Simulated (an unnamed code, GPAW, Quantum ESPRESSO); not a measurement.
# Monolayer T-CoS2: surface electronic structure, part 5 of 8

How far below the vacuum do the levels of monolayer T-CoS2 lie, and where along the normal do they sit?

unnamed code, Quantum ESPRESSO 7.5 and GPAW 26.7.0; DFT, LDA, plane-wave PAW, default files, scalar-relativistic (the session's first sound run).

So far, work function, upper face (eV): step 3 (relaxing the atoms, LDA) 5.98; step 4 (bands by layer, LDA) 5.98; step 6 (Quantum ESPRESSO: planar potential) 6.01.

**7. Projected DOS and spectra**

Level of this step: DFT, LDA, plane waves, ultrasoft GBRV pseudopotentials, scalar-relativistic (Quantum ESPRESSO).

projwfc.x splits the states by atom and shell, which the spectra need, since each shell has its own cross section.

projwfc.in reads:

```
&projwfc
  prefix = 'pes'
  outdir = './tmp'
  filpdos = 'pes'
  ngauss = 0
  degauss = 0.01102
  DeltaE = 0.05
  Emin = -31.09
  Emax = 10.91
/
```

Command:

```
$ OMP_NUM_THREADS=1 mpirun -n 4 projwfc.x -in projwfc.in > projwfc.out
```

The log of the run:

```text
[banner, memory and clock lines left out]
Program PROJWFC v.7.5 starts

          URL

     ./tmp/pes.save/

     IMPORTANT: XC functional enforced from input :
     Exchange-correlation= PZ
                           (   1   1   0   0   0   0   0)
     Any further DFT definition will be discarded
     Please, verify this is what you really want

     Check: negative core charge=   -0.000009

     negative rho (up, down):  6.511E-05 6.509E-05

     Gaussian broadening (read from input): ngauss,degauss=   0    0.011020

     Calling projwave ....
     one sub-group per band group will be used

     linear algebra parallelized on   4 procs

  Problem Sizes
  natomwfc =           21
  nx       =           11
  nbnd     =           23
  nkstot   =           74
  npwx     =         1097
  nkb      =           54

     Atomic states used for projection
     (read from pseudopotential files):

     state #   1: atom   1 (S  ), wfc  1 (l=0 m= 1)
     state #   2: atom   1 (S  ), wfc  2 (l=1 m= 1)
     state #   3: atom   1 (S  ), wfc  2 (l=1 m= 2)
     state #   4: atom   1 (S  ), wfc  2 (l=1 m= 3)
     state #   5: atom   2 (Co ), wfc  1 (l=0 m= 1)
     state #   6: atom   2 (Co ), wfc  2 (l=1 m= 1)
     state #   7: atom   2 (Co ), wfc  2 (l=1 m= 2)
     state #   8: atom   2 (Co ), wfc  2 (l=1 m= 3)
     state #   9: atom   2 (Co ), wfc  3 (l=2 m= 1)
     state #  10: atom   2 (Co ), wfc  3 (l=2 m= 2)
     state #  11: atom   2 (Co ), wfc  3 (l=2 m= 3)
     state #  12: atom   2 (Co ), wfc  3 (l=2 m= 4)
     state #  13: atom   2 (Co ), wfc  3 (l=2 m= 5)
     state #  14: atom   2 (Co ), wfc  4 (l=0 m= 1)
     state #  15: atom   2 (Co ), wfc  5 (l=1 m= 1)
     state #  16: atom   2 (Co ), wfc  5 (l=1 m= 2)
     state #  17: atom   2 (Co ), wfc  5 (l=1 m= 3)
     state #  18: atom   3 (S  ), wfc  1 (l=0 m= 1)
     state #  19: atom   3 (S  ), wfc  2 (l=1 m= 1)
     state #  20: atom   3 (S  ), wfc  2 (l=1 m= 2)
     state #  21: atom   3 (S  ), wfc  2 (l=1 m= 3)

 k =   0.0000000000  0.0000000000  0.0000000000
==== e(   1) =   -95.31896 eV ====
     psi = 0.981*[#   5]+0.007*[#   2]+0.007*[#  19]+0.002*[#   1]+0.002*[#  18]

    |psi|^2 = 1.000
==== e(   2) =   -59.09242 eV ====
     psi = 0.996*[#   6]+0.001*[#   1]+0.001*[#  18]
    |psi|^2 = 1.000
==== e(   3) =   -59.02021 eV ====
     psi = 0.498*[#   7]+0.498*[#   8]+0.002*[#  16]+0.002*[#  17]
    |psi|^2 = 1.000
==== e(   4) =   -59.02021 eV ====
     psi = 0.498*[#   7]+0.498*[#   8]+0.002*[#  16]+0.002*[#  17]
    |psi|^2 = 1.000
==== e(   5) =   -16.46276 eV ====
     psi = 0.371*[#  14]+0.296*[#   1]+0.296*[#  18]+0.014*[#   2]+0.014*[#  19]
          +0.007*[#   5]
    |psi|^2 = 1.000
==== e(   6) =   -14.39163 eV ====
     psi = 0.390*[#  15]+0.302*[#   1]+0.302*[#  18]+0.003*[#   6]+0.001*[#   2]
          +0.001*[#  19]
    |psi|^2 = 0.999
==== e(   7) =    -6.89655 eV ====
     psi = 0.333*[#   2]+0.333*[#  19]+0.204*[#   9]+0.047*[#   1]+0.047*[#  18]
          +0.017*[#  14]+0.006*[#   5]
    |psi|^2 = 0.986
==== e(   8) =    -4.98512 eV ====
     psi = 0.235*[#  12]+0.235*[#  13]+0.102*[#  10]+0.102*[#  11]+0.077*[#   3]
          +0.077*[#   4]+0.077*[#  20]+0.077*[#  21]
    |psi|^2 = 0.985
==== e(   9) =    -4.98512 eV ====
     psi = 0.235*[#  12]+0.235*[#  13]+0.102*[#  10]+0.102*[#  11]+0.077*[#   3]
          +0.077*[#   4]+0.077*[#  20]+0.077*[#  21]
    |psi|^2 = 0.985
==== e(  10) =    -2.80017 eV ====
     psi = 0.340*[#  10]+0.340*[#  11]+0.149*[#  12]+0.149*[#  13]
    |psi|^2 = 0.976
==== e(  11) =    -2.80017 eV ====
     psi = 0.340*[#  10]+0.340*[#  11]+0.149*[#  12]+0.149*[#  13]
    |psi|^2 = 0.976
==== e(  12) =    -2.56452 eV ====
     psi = 0.494*[#   2]+0.494*[#  19]+0.004*[#   1]+0.004*[#  18]
    |psi|^2 = 0.997
==== e(  13) =    -1.91732 eV ====
     psi = 0.765*[#   9]+0.092*[#   2]+0.092*[#  19]+0.011*[#   1]+0.011*[#  18]
          +0.008*[#  14]+0.002*[#   5]
    |psi|^2 = 0.980
==== e(  14) =    -0.36807 eV ====
     psi = 0.238*[#   3]+0.238*[#   4]+0.238*[#  20]+0.238*[#  21]+0.023*[#  16]
          +0.023*[#  17]
    |psi|^2 = 0.996
==== e(  15) =    -0.36807 eV ====
     psi = 0.238*[#   3]+0.238*[#   4]+0.238*[#  20]+0.238*[#  21]+0.023*[#  16]
          +0.023*[#  17]
    |psi|^2 = 0.996
==== e(  16) =     2.00018 eV ====
     psi = 0.172*[#   3]+0.172*[#   4]+0.172*[#  20]+0.172*[#  21]+0.107*[#  12]
          +0.107*[#  13]+0.046*[#  10]+0.046*[#  11]
    |psi|^2 = 0.994
[...]
psi = 0.172*[#   3]+0.172*[#   4]+0.172*[#  20]+0.172*[#  21]+0.107*[#  12]
          +0.107*[#  13]+0.046*[#  10]+0.046*[#  11]
[...]
psi = 0.038*[#  14]+0.009*[#   1]+0.009*[#  18]+0.005*[#   2]+0.005*[#  19]
          +0.004*[#   9]
[...]
psi = 0.003*[#  15]
[...]
psi = 0.048*[#  14]+0.011*[#   1]+0.011*[#  18]+0.006*[#   2]+0.006*[#  19]
          +0.003*[#   9]
[...]
psi = 0.196*[#  15]+0.071*[#   1]+0.071*[#  18]
[...]
psi = 0.239*[#  15]+0.073*[#   1]+0.073*[#  18]+0.001*[#   2]+0.001*[#  19]

[...]
psi = 0.110*[#  14]+0.026*[#   1]+0.026*[#  18]+0.009*[#   2]+0.009*[#  19]

[...]
k =   0.0000000000  0.0641500299  0.0000000000
[...]
psi = 0.980*[#   5]+0.007*[#   2]+0.007*[#  19]+0.002*[#   1]+0.002*[#  18]
          +0.001*[#  16]+0.001*[#  17]
[...]
psi = 0.996*[#   6]
[...]
psi = 0.498*[#   7]+0.498*[#   8]+0.001*[#  16]+0.001*[#  17]
[...]
psi = 0.498*[#   7]+0.498*[#   8]+0.002*[#  16]+0.002*[#  17]
[...]
+0.011*[#  16]+0.011*[#  17]+0.007*[#   5]+0.001*[#   3]+0.001*[#   4]
          +0.001*[#  20]+0.001*[#  21]
[...]
+0.001*[#  19]
[...]
+0.017*[#  14]+0.006*[#   5]
[...]
+0.077*[#   4]+0.077*[#  20]+0.077*[#  21]+0.013*[#   2]+0.013*[#  19]
          +0.003*[#  15]
[...]
+0.078*[#   4]+0.078*[#  20]+0.078*[#  21]
[...]
+0.007*[#   4]+0.007*[#  20]+0.007*[#  21]+0.002*[#   2]+0.002*[#  19]
          +0.001*[#   9]
[...]
+0.006*[#   4]+0.006*[#  20]+0.006*[#  21]
[...]
+0.003*[#   4]+0.003*[#  20]+0.003*[#  21]+0.003*[#   1]+0.003*[#  18]
          +0.002*[#  12]+0.002*[#  13]+0.001*[#   6]
[...]
+0.012*[#  14]+0.007*[#   3]+0.007*[#   4]+0.007*[#  20]+0.007*[#  21]
          +0.002*[#   5]+0.002*[#  10]+0.002*[#  11]+0.002*[#  16]+0.002*[#  17]
[...]
psi = 0.497*[#   7]+0.497*[#   8]
[...]
+0.002*[#   3]+0.002*[#   4]+0.002*[#  20]+0.002*[#  21]
[...]
+0.024*[#  21]+0.010*[#  14]+0.003*[#  16]+0.003*[#  17]
[...]
+0.007*[#   5]+0.003*[#   2]+0.003*[#  19]+0.001*[#   9]
[...]
+0.003*[#   4]+0.003*[#  20]+0.003*[#  21]+0.001*[#   5]
[...]
+0.006*[#  20]+0.006*[#  21]+0.002*[#  10]+0.002*[#  11]
[...]
k =   0.0000000000  0.4490502093  0.0000000000
[...]
psi = 0.496*[#   7]+0.496*[#   8]+0.002*[#   2]+0.002*[#  19]
[...]
psi = 0.497*[#   7]+0.497*[#   8]
[...]
+0.003*[#   5]+0.001*[#   7]+0.001*[#   8]+0.001*[#  15]
[...]
+0.005*[#   3]+0.005*[#   4]+0.005*[#  20]+0.005*[#  21]
[...]
+0.017*[#  20]+0.017*[#  21]+0.002*[#  16]+0.002*[#  17]
[...]
+0.005*[#   3]+0.005*[#   4]+0.005*[#  20]+0.005*[#  21]
[...]
psi = 0.004*[#  15]+0.003*[#  14]+0.002*[#  10]+0.002*[#  11]
[...]
k =   0.0000000000  0.5132002392  0.0000000000
[...]
psi = 0.496*[#   7]+0.496*[#   8]+0.002*[#   2]+0.002*[#  19]
[...]
psi = 0.497*[#   7]+0.497*[#   8]
[...]
k =   0.0000000000 -0.5773502691  0.0000000000
[...]
psi = 0.497*[#   7]+0.497*[#   8]
[...]
k =   0.0555555556  0.0962250449  0.0000000000
[...]
psi = 0.996*[#   6]
[...]
psi = 0.007*[#  15]
[...]
k =   0.0555555556  0.1603750748  0.0000000000
[...]
psi = 0.996*[#   6]
[...]
psi = 0.498*[#   7]+0.498*[#   8]
[...]
k =   0.0555555556  0.2245251047  0.0000000000
[...]
psi = 0.996*[#   6]
[...]
psi = 0.498*[#   7]+0.498*[#   8]
[...]
k =   0.0555555556  0.2886751346  0.0000000000
[...]
psi = 0.996*[#   6]
[...]
k =   0.0555555556  0.3528251645  0.0000000000
[...]
psi = 0.995*[#   6]
[...]
psi = 0.497*[#   7]+0.497*[#   8]+0.001*[#   2]+0.001*[#  19]
[...]
psi = 0.497*[#   7]+0.497*[#   8]+0.001*[#  16]+0.001*[#  17]
[...]
k =   0.0555555556  0.4169751944  0.0000000000
[...]
psi = 0.995*[#   6]
[...]
psi = 0.497*[#   7]+0.497*[#   8]+0.002*[#   2]+0.002*[#  19]
[...]
psi = 0.497*[#   7]+0.497*[#   8]
[...]
k =   0.0555555556  0.4811252243  0.0000000000
[...]
psi = 0.496*[#   7]+0.496*[#   8]+0.002*[#   2]+0.002*[#  19]
[...]
psi = 0.497*[#   7]+0.497*[#   8]
[...]
k =   0.0555555556  0.5452752542  0.0000000000
[...]
psi = 0.496*[#   7]+0.496*[#   8]+0.002*[#   2]+0.002*[#  19]
[...]
psi = 0.497*[#   7]+0.497*[#   8]
[...]
+0.002*[#  13]+0.001*[#   7]+0.001*[#   8]
[...]
+0.089*[#  21]+0.037
[... cut ...]
[...]
+0.056*[#  11]+0.013*[#  16]+0.013*[#  17]
[...]
k =   0.1111111111  0.4490502093  0.0000000000
[...]
psi = 0.496*[#   7]+0.496*[#   8]+0.002*[#   2]+0.002*[#  19]
[...]
psi = 0.497*[#   7]+0.497*[#   8]
[...]
+0.003*[#   5]+0.001*[#   7]+0.001*[#   8]
[...]
+0.013*[#  18]+0.005*[#   9]+0.003*[#   5]
[...]
+0.015*[#  14]+0.002*[#   9]+0.001*[#   5]+0.001*[#   6]
[...]
+0.005*[#  17]+0.002*[#  14]+0.001*[#   6]
[...]
+0.009*[#  16]+0.009*[#  17]+0.007*[#   2]+0.007*[#  19]
[...]
+0.044*[#  21]+0.009*[#  16]+0.009*[#  17]+0.004*[#  14]
[...]
+0.007*[#  20]+0.007*[#  21]+0.001*[#  10]+0.001*[#  11]
[...]
+0.003*[#  18]+0.001*[#  10]+0.001*[#  11]
[...]
k =   0.1111111111  0.5132002392  0.0000000000
[...]
+0.003*[#  14]
[...]
psi = 0.496*[#   7]+0.496*[#   8]+0.002*[#   2]+0.002*[#  19]
[...]
psi = 0.497*[#   7]+0.497*[#   8]
[...]
+0.004*[#  21]+0.001*[#   7]+0.001*[#   8]+0.001*[#   5]
[...]
+0.006*[#   9]+0.005*[#   5]+0.004*[#  15]
[...]
+0.004*[#   1]+0.004*[#  18]
[...]
+0.009*[#  17]+0.003*[#  14]
[...]
+0.006*[#  15]+0.001*[#   9]
[...]
+0.011*[#   9]
[...]
+0.002*[#  14]
[...]
+0.009*[#  20]+0.009*[#  21]+0.002*[#  16]+0.002*[#  17]
[...]
+0.032*[#  21]+0.011*[#  14]+0.007*[#  16]+0.007*[#  17]
[...]
+0.002*[#  16]+0.002*[#  17]
[...]
+0.002*[#  17]+0.001*[#  15]
[...]
+0.003*[#  13]+0.001*[#  15]
[...]
+0.011*[#  20]+0.011*[#  21]+0.005*[#  12]+0.005*[#  13]
[...]
+0.003*[#  10]+0.003*[#  11]
[...]
+0.001*[#  13]
[...]
k =   0.1111111111  0.5773502691  0.0000000000
[...]
+0.003*[#  14]
[...]
psi = 0.994*[#   6]+0.001*[#   3]+0.001*[#   4]+0.001*[#  20]+0.001*[#  21]

[...]
psi = 0.496*[#   7]+0.496*[#   8]+0.002*[#   2]+0.002*[#  19]
    |psi|^2 = 1.000
==== e(   4) =   -59.02831 eV ====
     psi = 0.497*[#   7]+0.497*[#   8]
    |psi|^2 = 1.000
==== e(   5) =   -13.62104 eV ====
     psi = 0.330*[#   1]+0.330*[#  18]+0.149*[#  16]+0.149*[#  17]+0.021*[#  15]
[...]
+0.002*[#   8]+0.002*[#  12]+0.002*[#  13]
    |psi|^2 = 0.999
==== e(   6) =   -13.49687 eV ====
     psi = 0.408*[#   1]+0.408*[#  18]+0.047*[#  14]+0.030*[#  10]+0.030*[#  11]
[...]
|psi|^2 = 0.999
==== e(   7) =    -7.87647 eV ====
     psi = 0.163*[#   3]+0.163*[#   4]+0.163*[#  20]+0.163*[#  21]+0.131*[#  14]
          +0.045*[#  10]+0.045*[#  11]+0.019*[#  12]+0.019*[#  13]+0.016*[#   2]
          +0.016*[#  19]+0.011*[#   1]+0.011*[#  18]+0.007*[#   9]+0.006*[#  16]
          +0.006*[#  17]+0.006*[#   5]
    |psi|^2 = 0.991
==== e(   8) =    -6.55945 eV ====
     psi = 0.153*[#   3]+0.153*[#   4]+0.153*[#  20]+0.153*[#  21]+0.131*[#  15]
          +0.043*[#  16]+0.043*[#  17]+0.032*[#   2]+0.032*[#  19]+0.027*[#  10]
          +0.027*[#  11]+0.021*[#   1]+0.021*[#  18]+0.002*[#   6]+0.001*[#   7]
          +0.001*[#   8]
    |psi|^2 = 0.994
==== e(   9) =    -4.90987 eV ====
     psi = 0.232*[#  10]+0.232*[#  11]+0.100*[#   3]+0.100*[#   4]+0.100*[#  20]
          +0.100*[#  21]+0.036*[#  15]+0.028*[#  12]+0.028*[#  13]+0.017*[#   2]
          +0.017*[#  19]
    |psi|^2 = 0.993
==== e(  10) =    -4.89930 eV ====
     psi = 0.162*[#   9]+0.147*[#   2]+0.147*[#  19]+0.140*[#  12]+0.140*[#  13]
          +0.040*[#   3]+0.040*[#   4]+0.040*[#  20]+0.040*[#  21]+0.019*[#  16]
          +0.019*[#  17]+0.017*[#  14]+0.010*[#   1]+0.010*[#  18]+0.002*[#  10]
          +0.002*[#  11]
    |psi|^2 = 0.977
==== e(  11) =    -3.74427 eV ====
     psi = 0.113*[#   3]+0.113*[#   4]+0.113*[#  20]+0.113*[#  21]+0.112*[#  10]
          +0.112*[#  11]+0.073*[#   2]+0.073*[#  19]+0.039*[#  16]+0.039*[#  17]
          +0.028*[#  14]+0.022*[#   1]+0.022*[#  18
```

This step gave:

| Item | Value |
| --- | --- |
| share of occupied states in no projected shell | 0.0087 of the occupied states in the window |
| DOS at the Fermi level | 2.805 states/eV/cell |

The DOS has structure finer than the step of the table below, so its rows give means over 1 eV, whole bins alone (the curve runs from -17.2 to 8.22 eV). Peaks (eV: height): total -3.8: 7.6, -1.1: 4.91, -0.3: 4.21, 2.3: 4.08; S 3p -5.5: 2.47, -3.8: 3.38, -2.3: 1.88, 2.3: 2.15; Co 3d -3.8: 3.7, -1.2: 3.17, -0.4: 3.09, 2.3: 1.69; S 3s -12.4: 3.15; Co 4p -12.5: 0.598, -5.5: 0.563, -3.8: 0.290, 7.7: 0.456.

The DOS by E, zero at the Fermi level; means over each step; values in states/eV/cell:

```csv
E (eV),total,S 3p,Co 3d,S 3s,Co 4p,Co 4s
-16,0.00428,1.4e-4,0,0.00251,9.4e-5,0.00155
-15,0.395,0.0188,3.2e-4,0.219,0.0505,0.106
-14,0.547,0.0308,0.00267,0.304,0.130,0.0791
-13,1.74,0.0352,0.0500,1.17,0.441,0.0475
-12,1.31,0.00938,0.0907,1.02,0.181,0.0126
-11,0,0,0,0,0,0
-10,0,0,0,0,0,0
-9,0,0,0,0,0,0
-8,0,0,0,0,0,0
-7,0.338,0.230,0.0463,0.00810,0.00688,0.0439
-6,1.41,0.902,0.229,0.0452,0.128,0.0864
-5,2.28,1.37,0.505,0.127,0.198,0.0583
-4,3.50,1.67,1.56,0.0542,0.144,0.0387
-3,1.64,0.841,0.616,0.0661,0.0735,0.0304
-2,2.23,1.10,0.931,0.0610,0.0999,0.0131
-1,3.70,1.08,2.44,0.0543,0.0473,0.0410
0,2.65,0.917,1.62,0.00834,0.0662,0.0152
1,1.01,0.546,0.386,0.0200,0.0220,0.00590
2,2.59,1.33,1.08,0.0770,0.0335,0.0174
3,0.658,0.413,0.225,0.00603,0.00602,0.00137
4,7.9e-6,5.4e-6,0,0,0,0
5,0.145,0.00126,5.8e-4,0.00215,0.00174,0.00311
6,1.59,0.0837,0.0138,0.0409,0.109,0.204
7,2.39,0.146,0.0259,0.0749,0.255,0.211
```

Maxima picked by a test of local sharpness, so broad peaks and shoulders can be missing; peaks within 0.45 eV of a curve's cut are left out. Valence peaks, by row:

```csv
photon energy (eV),binding energy (eV),height (% of the maximum within 13 eV),main shell,its share (%)
21.2,5.352,62.76,S 3p,81.08
21.2,3.802,100,S 3p,61.76
21.2,2.202,68.85,S 3p,65.35
21.2,1.002,99.29,Co 3d,55.84
21.2,0.4021,85.81,Co 3d,64.58
60,12.45,11.28,S 3s,67.49
60,3.802,73.64,Co 3d,85.28
60,2.102,47.63,Co 3d,83.91
60,1.002,100,Co 3d,92.27
60,0.4521,97.83,Co 3d,94.75
150,12.45,11.14,S 3s,66.57
150,5.252,28.86,Co 3d,65.34
150,3.802,74.2,Co 3d,83.96
150,2.102,48.05,Co 3d,82.52
150,1.002,100,Co 3d,91.53
150,0.4521,97.6,Co 3d,94.22
1487,12.5,77.74,S 3s,92.9
1487,5.302,46.6,S 3p,47.1
1487,3.802,84.5,Co 3d,61.4
1487,2.202,57.32,Co 3d,56.32
1487,1.052,100,Co 3d,75.9
1487,0.4521,91.57,Co 3d,83.63
9252,12.5,100,S 3s,97.1
9252,5.302,19.49,S 3s,46.31
9252,3.802,19.13,S 3p,35.98
9252,2.302,15.1,S 3s,40.7
9252,1.102,18.78,Co 3d,33.09
```

Spectra as before, but with a recipe of its own (widths, and in some runs the light), which changes peak heights and what is resolved: Gaussian 0.35 eV, Lorentzian 0.2 eV plus 0.05 times the binding energy, unpolarised light, analyser at 54.7°, emission 30° from the normal, Fermi edge at 300 K; some photon energies differ too.

[end of part 5 of 8]

[Logs are printed without paths, hosts, clocks, repeated set-up lines and the standing remarks that a program may print on its own settings, such as how far it seeks lower states.]

[Hosts, paths, dates, database ids (printed as entryN), source tags and the programs' standing remarks are cut or masked in the printed files.]

[Maps of the electrostatic potential energy from the unnamed code leave out the sawtooth potential of an applied field or a dipole correction, so their vacuum need not be flat; work functions include it.]
